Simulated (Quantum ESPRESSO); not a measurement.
# BaF2 (Frankdicksonite): a worked LO-TO splitting

Wanted: the LO mode of BaF2 (Frankdicksonite) from the TO mode and the field response.

Calculated with Quantum ESPRESSO 7.5; DFT LDA, scalar-relativistic, plane waves, PseudoDojo norm-conserving pseudopotentials.

### Step 1. The relaxed structure

The structure is cubic, space group Fm-3m (No. 225). Conventional cell: a = 6.060 Å, b = 6.060 Å, c = 6.060 Å, α = 90.00°, β = 90.00°, γ = 90.00°. Ba has 8 F at 2.62 Å nearest. Nearest to F lie 4 Ba at 2.62 Å. Farther neighbours and most contacts between anions are not listed.

Structure file:

```
Ba F
1.0
     0.00000    3.02997    3.02997
     3.02997    0.00000    3.02997
     3.02997    3.02997    0.00000
Ba F
1 2
Direct
  0.00000 0.00000 0.00000
  0.25000 0.25000 0.25000
  0.75000 0.75000 0.75000
```

This is the cell after its relaxation at this level of theory, not the database cell from which that began.

### Step 2. What the response run gave

A linear-response run on the relaxed cell, with the response to an electric field; only its zone-centre results are used. Cutoff 84 Ry, k mesh 6×6×6.

The program printed:

```text
[banners, grids, parts of the stress and lines that vanish by symmetry left out]
Program PHONON v.7.5
     Reading xml data from directory:

[...]
Exchange-correlation= PW
                           (   1   4   0   0   0   0   0)
[...]
kinetic-energy cut-off    =      84.0000  Ry
     charge density cut-off    =     336.0000  Ry
     convergence threshold     =      1.0E-18
[...]
Exchange-correlation= PW
                           (   1   4   0   0   0   0   0)
[...]
q = (   0.0000000   0.0000000   0.0000000 )
     49 Sym.Ops. (with q -> -q+G )
     G cutoff =  558.0632  (  39189 G-vectors)     FFT grid: ( 48, 48, 48)
     number of k points=    16
[...]
Mode symmetry, O_h (m-3m)  point group:
[...]
Dielectric constant
[...]
End of electric fields calculation
          Dielectric constant in cartesian axis
          (       2.449248632       0.000000000      -0.000000000 )
          (       0.000000000       2.449248632      -0.000000000 )
          (      -0.000000000      -0.000000000       2.449248632 )
          Effective charges (d Force / dE) in cartesian axis without acoustic sum rule applied (asr)
           atom    1  Ba    Mean Z*:        2.61689
      Ex  (        2.61689       -0.00000        0.00000 )
      Ey  (       -0.00000        2.61689        0.00000 )
      Ez  (        0.00000       -0.00000        2.61689 )
           atom    2  F     Mean Z*:       -1.30865
      Ex  (       -1.30865        0.00000        0.00000 )
      Ey  (        0.00000       -1.30865        0.00000 )
      Ez  (        0.00000       -0.00000       -1.30865 )
           atom    3  F     Mean Z*:       -1.30865
      Ex  (       -1.30865        0.00000        0.00000 )
      Ey  (        0.00000       -1.30865        0.00000 )
      Ez  (        0.00000        0.00000       -1.30865 )
          Effective charges Sum: Mean:       -0.00041
[...]
Effective charges (d Force / dE) in cartesian axis with asr applied:
           atom    1  Ba    Mean Z*:        2.61703
[...]
atom    2  F     Mean Z*:       -1.30851
[...]
atom    3  F     Mean Z*:       -1.30851
[...]
Representation #   1 modes #   1   2   3
[...]
End of self-consistent calculation
     Convergence has been achieved
     Representation #   2 modes #   4   5   6
[...]
End of self-consistent calculation
     Convergence has been achieved
     Representation #   3 modes #   7   8   9
[...]
End of self-consistent calculation
     Convergence has been achieved
[...]
Dielectric constant in cartesian axis
          (       2.449248632       0.000000000      -0.000000000 )
          (       0.000000000       2.449248632      -0.000000000 )
          (      -0.000000000      -0.000000000       2.449248632 )
          Effective charges (d Force / dE) in cartesian axis without acoustic sum rule applied (asr)
           atom    1  Ba    Mean Z*:        2.61689
      Ex  (        2.61689       -0.00000        0.00000 )
      Ey  (       -0.00000        2.61689        0.00000 )
      Ez  (        0.00000       -0.00000        2.61689 )
           atom    2  F     Mean Z*:       -1.30865
      Ex  (       -1.30865        0.00000        0.00000 )
      Ey  (        0.00000       -1.30865        0.00000 )
      Ez  (        0.00000       -0.00000       -1.30865 )
           atom    3  F     Mean Z*:       -1.30865
      Ex  (       -1.30865        0.00000        0.00000 )
      Ey  (        0.00000       -1.30865        0.00000 )
      Ez  (        0.00000        0.00000       -1.30865 )
          Effective charges Sum: Mean:       -0.00041
[...]
Effective charges (d Force / dE) in cartesian axis with asr applied:
           atom    1  Ba    Mean Z*:        2.61703
[...]
atom    2  F     Mean Z*:       -1.30851
[...]
atom    3  F     Mean Z*:       -1.30851
[...]
q = (    0.000000000   0.000000000   0.000000000 )
[...]
freq (    1) =       0.056242 [THz] =       1.876038 [cm-1]
     freq (    2) =       0.056242 [THz] =       1.876038 [cm-1]
     freq (    3) =       0.056242 [THz] =       1.876038 [cm-1]
     freq (    4) =       6.062494 [THz] =     202.223043 [cm-1]
     freq (    5) =       6.062494 [THz] =     202.223043 [cm-1]
     freq (    6) =       6.062494 [THz] =     202.223043 [cm-1]
     freq (    7) =       7.757910 [THz] =     258.776011 [cm-1]
     freq (    8) =       7.757910 [THz] =     258.776011 [cm-1]
     freq (    9) =       7.757910 [THz] =     258.776011 [cm-1]
[...]
Mode symmetry, O_h (m-3m)  point group:
     freq (   1-   3) =          1.9  [cm-1]   --> T_1u G_15  G_4- I
     freq (   4-   6) =        202.2  [cm-1]   --> T_1u G_15  G_4- I
     freq (   7-   9) =        258.8  [cm-1]   --> T_2g G_25' G_5+ R

   JOB DONE.
```

| quantity | value |
| --- | --- |
| cell volume Ω (Å³) | 55.634 |
| mass of Ba (u) | 137.327 |
| mass of F (u) | 18.998 |
| Born charge of Ba, raw (e) | 2.617 |
| Born charge of F, raw (e) | -1.309 |
| ε∞ | 2.449 |
| ω(TO) after the sum rule (cm⁻¹) | 202.2 |

### Step 3. The calculation

The charges must sum to zero over the cell; taking off their mean, 0.000 e, leaves Z* = 2.617 e on Ba. In the polar mode Ba moves against the two F, so the reduced mass is μ = 137.33 × 38.00 / 175.32 = 29.762 u.

A longitudinal wave builds up a field that adds to the restoring force: ω(LO)² = ω(TO)² + 4π Z*² / (μ Ω ε∞), in Hartree atomic units. With μ = 54253 electron masses and Ω = 375.44 bohr³ the second term is 1.7252e-06 Ha², or 83100 cm⁻² (1 Ha = 219474.6 cm⁻¹).

So ω(LO) = √(40881 + 83100) = 352.1 cm⁻¹, and by the Lyddane-Sachs-Teller relation ε₀ = ε∞ (ω(LO)/ω(TO))² = 7.43.

### Step 4. Check against the program

The analysis program adds the same non-analytic term to the full matrix, here for q along (1 0 0).

The program printed:

```text
[banners, grids, parts of the stress and lines that vanish by symmetry left out]
[banner, memory and clock lines left out]
Program DYNMAT v.7.5

     Reading Dynamical Matrix from file g.dyn
     ...Force constants read
     ...epsilon and Z* read

     Polarizability (A^3 units)
     multiply by 0.674271 for Clausius-Mossotti correction
         6.416190    0.000000   -0.000000
         0.000000    6.416190   -0.000000
        -0.000000   -0.000000    6.416190

     IR activities are in (D/A)^2/amu units

# mode   [cm-1]    [THz]      IR
    1     -0.00   -0.0000    0.0000
    2      0.00    0.0000    0.0000
[...]
8    258.74    7.7570    0.0000
    9    352.11   10.5560    5.3091

[end of the log left out, with the tail of the file of modes that dynmat.x writes under the same name]
```

ε₀ comes from the program's run without a direction of q.

| quantity | by hand | program |
| --- | --- | --- |
| ω(LO) (cm⁻¹) | 352.1 | 352.1 |
| ε₀ | 7.43 | 7.43 |

### Step 5. Summary of results

```
TO mode                    : 202.2 cm⁻¹
LO mode                    : 352.1 cm⁻¹
static dielectric constant : 7.428
```

What this shows: The LO mode of BaF2 (Frankdicksonite) lies at 352 cm⁻¹, 150 cm⁻¹ above the TO mode; the formula meets the program within 0.1 cm⁻¹, as it must for a cubic crystal with one polar mode. ω(LO)² − ω(TO)² goes with Z*²/ε∞: an error of 5 % in ε∞ would move the LO mode by 5.7 cm⁻¹, and semilocal functionals tend to overestimate ε∞. These are harmonic values at zero temperature, at the volume of this functional, for the structure held cubic; stability elsewhere in the zone is no part of this calculation.

Wall times in the study that this comes from, which may hold more runs than are used here (LDA, BaF2, 3 atoms, k-mesh 6×6×6, cutoff 84 Ry), on shared hosts:

| program | run | hardware | runs | wall time |
| --- | --- | --- | --- | --- |
| Quantum ESPRESSO's pw.x | SCF | 4 MPI ranks of Intel Xeon Platinum 8375C at 2.90GHz (Ice Lake) | 1 | 6.6 s |
| Quantum ESPRESSO's ph.x | phonons by linear response | 4 MPI ranks of Intel Xeon Platinum 8375C at 2.90GHz (Ice Lake) | 1 | 2.1 min |
| Quantum ESPRESSO's dynmat.x | zone-centre modes, IR and Raman | 1 thread of Intel Xeon Platinum 8375C at 2.90GHz (Ice Lake) | 2 | 0.56 s each |

Each time is that of one step. Some steps read the files of earlier runs, which need not all be listed here.

[Host names and launcher messages were left out of these logs when they were recorded.]

[Logs are printed without paths, hosts, clocks, repeated set-up lines and the standing remarks that a program may print on its own settings, such as how far it seeks lower states.]

[Hosts, paths, dates, database ids (printed as entryN), source tags and the programs' standing remarks are cut or masked in the printed files.]
